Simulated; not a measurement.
# Tl (P6_3/mmc) as a conductor: channels at the Fermi level

Aim: how many channels does Tl (P6_3/mmc) offer at the Fermi level along one axis?

Main program and level: unnamed code; plane-wave DFT, PBE, fully relativistic PAW files, spin-orbit coupling; ballistic transport by layer matching (Landauer), zero bias.

This is a report of a sequence of runs, with most program output left out.

### Step 1. Set-up

It takes space group P6_3/mmc (No. 194, hexagonal). Conventional cell: a = 3.456 Å, b = 3.456 Å, c = 5.525 Å, α = 90.00°, β = 90.00°, γ = 120.00°. Nearest to Tl lie 12 Tl at 3.41 to 3.46 Å.

### Step 2. The bulk crystal

A single point of the primitive cell comes first: the pressure and the density of states show where the cell and the Fermi level stand.

input.yaml reads:

```yaml
crystal:
  lattice:
    - [3.456, 0.0, 0.0]
    - [-1.728, 2.9929837955, 0.0]
    - [0.0, 0.0, 5.525]
  atoms:
    - { symbol: Tl, position: [0.3333333333, 0.6666666667, 0.25] }
    - { symbol: Tl, position: [0.6666666667, 0.3333333333, 0.75] }
hamiltonian:
  xc: pbe
  pseudopotentials: { kind: paw_fr }
scf:
  occupations: { method: fermi_dirac, width: 0.05 }
magnetization:
  noncollinear: true
  spin_orbit: true
kpoints:
  mp_grid: { grid: [14, 14, 8] }
output:
  dos: { projected: false, e_range: [-8, 6], de: 0.05 }
  forces: true
  stress: true
```

On the command line:

```bash
$ dft run input.yaml --threads 4 --pin off --max-ram 8192MiB --backend cpu --events-out ev --progress --plain --runs-dir out
```

Elapsed: 3 s, on 4 threads of AMD EPYC 9R45, shared host; peak memory 0.71 GiB.

This step gave:

```
free energy             : -22959.8975 eV
energy at zero smearing : -22959.8935 eV
Fermi energy            : 10.32 eV
pressure                : 2.665 GPa
```

The density of states has structure finer than the step of the table below, so its rows give means over 0.25 eV, whole bins alone (the curve runs from -8 to 3.2 eV). Peaks (eV: height): -4.000: 1.73, -0.950: 1.57, 0.450: 1.22, 1.800: 1.50, 2.750: 1.22.

Cut short of the highest computed levels, where the bands run out. The density of states by energy, zero at the Fermi level; means over each step:

energy (eV), density of states (states/eV a cell) and a bar:
```
    -7.75       0.46 #########
    -7.50       0.49 ##########
    -7.25       0.52 ##########
    -7.00       0.55 ###########
    -6.75       0.59 ############
    -6.50       0.63 ############
    -6.25       0.67 #############
    -6.00       0.74 ###############
    -5.75       0.87 #################
    -5.50       0.88 #################
    -5.25       0.90 ##################
    -5.00       0.88 #################
    -4.75       0.86 #################
    -4.50       0.86 #################
    -4.25       1.39 ############################
    -4.00       1.51 ##############################
    -3.75       0.74 ###############
    -3.50       0.10 ##
    -3.25       0.00 
    -3.00       0.00 
    -2.75       0.01 
    -2.50       0.04 #
    -2.25       0.22 ####
    -2.00       0.40 ########
    -1.75       0.55 ###########
    -1.50       0.75 ###############
    -1.25       1.11 ######################
    -1.00       1.51 ##############################
    -0.75       1.33 ##########################
    -0.50       1.03 ####################
    -0.25       0.77 ###############
     0.00       0.75 ###############
     0.25       0.95 ###################
     0.50       1.17 #######################
     0.75       0.91 ##################
     1.00       0.77 ###############
     1.25       0.72 ##############
     1.50       0.86 #################
     1.75       1.36 ###########################
     2.00       1.10 ######################
     2.25       0.90 ##################
     2.50       1.00 ####################
     2.75       1.10 ######################
     3.00       1.10 ######################
```

The pressure of 2.7 GPa shows that this functional would expand the cell, by an amount that the stiffness sets; the lattice is kept as given.

### Step 3. Current along the normal of (001)

The cell is set up so that its first two vectors span the (001) plane. A perfect crystal passes every channel, so the count of right-moving states at the Fermi level is the result. The mesh across the current, 24×24, is finer than the density's, because channels open and close sharply across the zone. Energies from -0.27 to 0.27 eV in steps of 0.036 eV cover the slope of the Fermi function at 300 K, so the program can form a conductance.

input.yaml, the sections that differ from step 2:

```yaml
kpoints:
  mp_grid: { grid: [13, 13, 7] }
output:
  transmission:
    leads: [[0, 0]]
    kmesh: [24, 24]
    e_range: [-0.27, 0.27]
    de: 0.036
# crystal, hamiltonian, scf, magnetization: as in step 2
```

It took 51 s on 4 threads; peak memory 0.73 GiB.

This step gave:

| Item | Value |
| --- | --- |
| free energy | -22959.9035 eV |
| energy at zero smearing | -22959.9000 eV |
| Fermi energy | 10.29 eV |
| cell area | 10.34 Å² |
| ballistic conductance of the lead | 7.46e14 S/m² |
| estimated errors of the lead's conductance | 0, 3.5, 0.1 % (band edges, k-mesh, distance from neutral) |
| lead conductance per cell | 0.9958 G₀ |

Both spins together. Open channels, zone mean, lead against energy, zero at the Fermi level:

| energy (eV) | open channels, zone mean, lead |
| --- | --- |
| -0.270 | 2 |
| -0.234 | 2 |
| -0.198 | 2 |
| -0.162 | 2 |
| -0.126 | 2 |
| -0.090 | 2.01 |
| -0.054 | 2.01 |
| -0.018 | 2.01 |
| 0.018 | 1.97 |
| 0.054 | 1.97 |
| 0.090 | 1.97 |
| 0.126 | 2.05 |
| 0.162 | 2.07 |
| 0.198 | 2.15 |
| 0.234 | 2.14 |
| 0.270 | 2.18 |

Open channels over k1 and k2. At -0.0180 eV from the Fermi level (the log's summary may quote the solved energy on the other side of it), spin spinor.

Values, 12 rows by 16 columns, each cell a mean:
```
2.00 2.00 2.00 2.00 2.00 2.00 2.00 2.00 2.00 2.00 2.00 2.00 2.00 2.00 2.00 2.00
2.00 2.00 2.00 2.00 2.00 2.00 2.00 2.00 2.00 2.00 2.00 2.00 2.00 3.33 2.00 2.00
2.00 2.00 2.00 2.00 2.00 2.00 2.00 2.00 2.00 2.00 2.00 2.00 2.00 2.00 2.00 2.00
2.00 2.00 2.00 2.00 2.00 2.00 2.00 2.00 2.00 2.00 2.00 2.00 2.00 2.00 2.00 2.00
2.00 2.00 2.00 2.00 2.00 2.00 2.00 2.00 2.00 2.00 2.00 2.00 2.00 2.00 2.00 2.00
2.00 2.00 2.00 2.00 2.00 2.00 2.00 2.00 2.00 2.00 2.00 2.00 2.00 2.00 2.00 2.00
2.00 2.00 2.00 2.00 2.00 2.00 2.00 2.00 2.00 2.00 2.00 2.00 2.00 2.00 2.00 2.00
2.00 2.00 2.00 2.00 2.00 2.00 2.00 2.00 2.00 2.00 2.00 2.00 2.00 2.00 2.00 2.00
2.00 2.00 2.00 2.00 2.00 2.00 2.00 2.00 2.00 2.00 2.00 2.00 2.00 2.00 2.00 2.00
2.00 2.00 2.67 2.67 2.00 2.00 2.00 2.00 2.00 2.00 2.00 2.00 2.00 2.00 2.00 2.00
2.00 2.00 2.00 2.00 2.00 2.00 2.00 2.00 2.00 2.00 2.00 2.00 2.00 2.00 2.00 2.00
2.00 2.00 2.00 2.00 2.00 2.00 2.00 2.00 2.00 2.00 2.00 2.00 2.00 2.00 2.00 2.00
```
Columns: k1 (b1) from -0.5 to 0.458; rows upwards: k2 (b2) from -0.5 to 0.458.

Spin spinor, k parallel (0, 0); listed up to 1.5 Å⁻¹. Im kz of the slowest decaying states against energy, zero at the Fermi level:

| energy (eV) | decay 1 (Å⁻¹) | decay 2 (Å⁻¹) | decay 3 (Å⁻¹) |
| --- | --- | --- | --- |
| -0.270 | 1.25 | 1.34 | 1.37 |
| -0.234 | 1.25 | 1.34 | 1.37 |
| -0.198 | 1.25 | 1.34 | 1.36 |
| -0.162 | 1.25 | 1.34 | 1.36 |
| -0.126 | 1.25 | 1.34 | 1.36 |
| -0.090 | 1.25 | 1.34 | 1.36 |
| -0.054 | 1.25 | 1.34 | 1.36 |
| -0.018 | 1.24 | 1.34 | 1.36 |
| 0.018 | 1.24 | 1.33 | 1.35 |
| 0.054 | 1.24 | 1.33 | 1.35 |
| 0.090 | 1.24 | 1.33 | 1.35 |
| 0.126 | 1.24 | 1.33 | 1.35 |
| 0.162 | 1.24 | 1.33 | 1.35 |
| 0.198 | 1.24 | 1.33 | 1.35 |
| 0.234 | 1.24 | 1.33 | 1.34 |
| 0.270 | 1.24 | 1.33 | 1.34 |

The program's largest error estimate for it is 3.5 %, from the k-mesh.

By hand: G/A = G0 N/A = 7.748×10⁻⁵ S × 0.9958 / 10.34×10⁻²⁰ m² = 0.746×10¹⁵ S/m², with N the thermal mean of the channels per spin.

### Step 4. Current along the normal of (001), with changed settings: output.transmission.temperature = 150.0

A repeat with a changed input, to see how far the result depends on it.

This step: plane-wave DFT, PBE, fully relativistic PAW files, spin-orbit coupling; ballistic transport by layer matching (Landauer), zero bias; changed: output.transmission.temperature = 150.0.

input.yaml: that of step 3 with these lines changed.

```diff
@@ -24 +24,2 @@
     de: 0.036
+    temperature: 150.0
```

Elapsed: 35 s, on 4 threads; peak memory 0.72 GiB.

Both spins together. Table of open channels, zone mean, lead by energy, zero at the Fermi level:

(Unchanged from step 3.)

Open channels over k1 and k2. At -0.0180 eV from the Fermi level (the log's summary may quote the solved energy on the other side of it), spin spinor.

Values, 12 rows by 16 columns, each cell a mean:
```
2.00 2.00 2.00 2.00 2.00 2.00 2.00 2.00 2.00 2.00 2.00 2.00 2.00 2.00 2.00 2.00
2.00 2.00 2.00 2.00 2.00 2.00 2.00 2.00 2.00 2.00 2.00 2.00 2.00 3.33 2.00 2.00
2.00 2.00 2.00 2.00 2.00 2.00 2.00 2.00 2.00 2.00 2.00 2.00 2.00 2.00 2.00 2.00
2.00 2.00 2.00 2.00 2.00 2.00 2.00 2.00 2.00 2.00 2.00 2.00 2.00 2.00 2.00 2.00
2.00 2.00 2.00 2.00 2.00 2.00 2.00 2.00 2.00 2.00 2.00 2.00 2.00 2.00 2.00 2.00
2.00 2.00 2.00 2.00 2.00 2.00 2.00 2.00 2.00 2.00 2.00 2.00 2.00 2.00 2.00 2.00
2.00 2.00 2.00 2.00 2.00 2.00 2.00 2.00 2.00 2.00 2.00 2.00 2.00 2.00 2.00 2.00
2.00 2.00 2.00 2.00 2.00 2.00 2.00 2.00 2.00 2.00 2.00 2.00 2.00 2.00 2.00 2.00
2.00 2.00 2.00 2.00 2.00 2.00 2.00 2.00 2.00 2.00 2.00 2.00 2.00 2.00 2.00 2.00
2.00 2.00 2.67 2.67 2.00 2.00 2.00 2.00 2.00 2.00 2.00 2.00 2.00 2.00 2.00 2.00
2.00 2.00 2.00 2.00 2.00 2.00 2.00 2.00 2.00 2.00 2.00 2.00 2.00 2.00 2.00 2.00
2.00 2.00 2.00 2.00 2.00 2.00 2.00 2.00 2.00 2.00 2.00 2.00 2.00 2.00 2.00 2.00
```
Columns: k1 (b1) from -0.5 to 0.458; rows upwards: k2 (b2) from -0.5 to 0.458.

Spin spinor, k parallel (0, 0); listed up to 1.5 Å⁻¹. Im kz of the slowest decaying states against energy, zero at the Fermi level:

(Unchanged from step 3.)

With these settings the solved energies don't cover or resolve the Fermi function, so the program prints no conductance.

### Step 5. Summary of results

```yaml
sharvin_conductance_along_the_normal_of_001: 7.5e14 S/m²
```

**Reading.** Tl (P6_3/mmc) conducts ballistically at 0.75×10¹⁵ S/m² along the one direction obtained, below copper's free-electron value, G0 k_F²/4π = 1.14×10¹⁵ S/m² for k_F = 1.36 Å⁻¹. One direction alone gave a result, so the anisotropy and an average ρλ aren't obtained. A ballistic conductance counts channels; it says nothing of how often electrons scatter.

[Logs are printed without paths, hosts, clocks, repeated set-up lines and the standing remarks that a program may print on its own settings, such as how far it seeks lower states.]

[Hosts, paths, dates, database ids (printed as entryN), source tags and the programs' standing remarks are cut or masked in the printed files.]
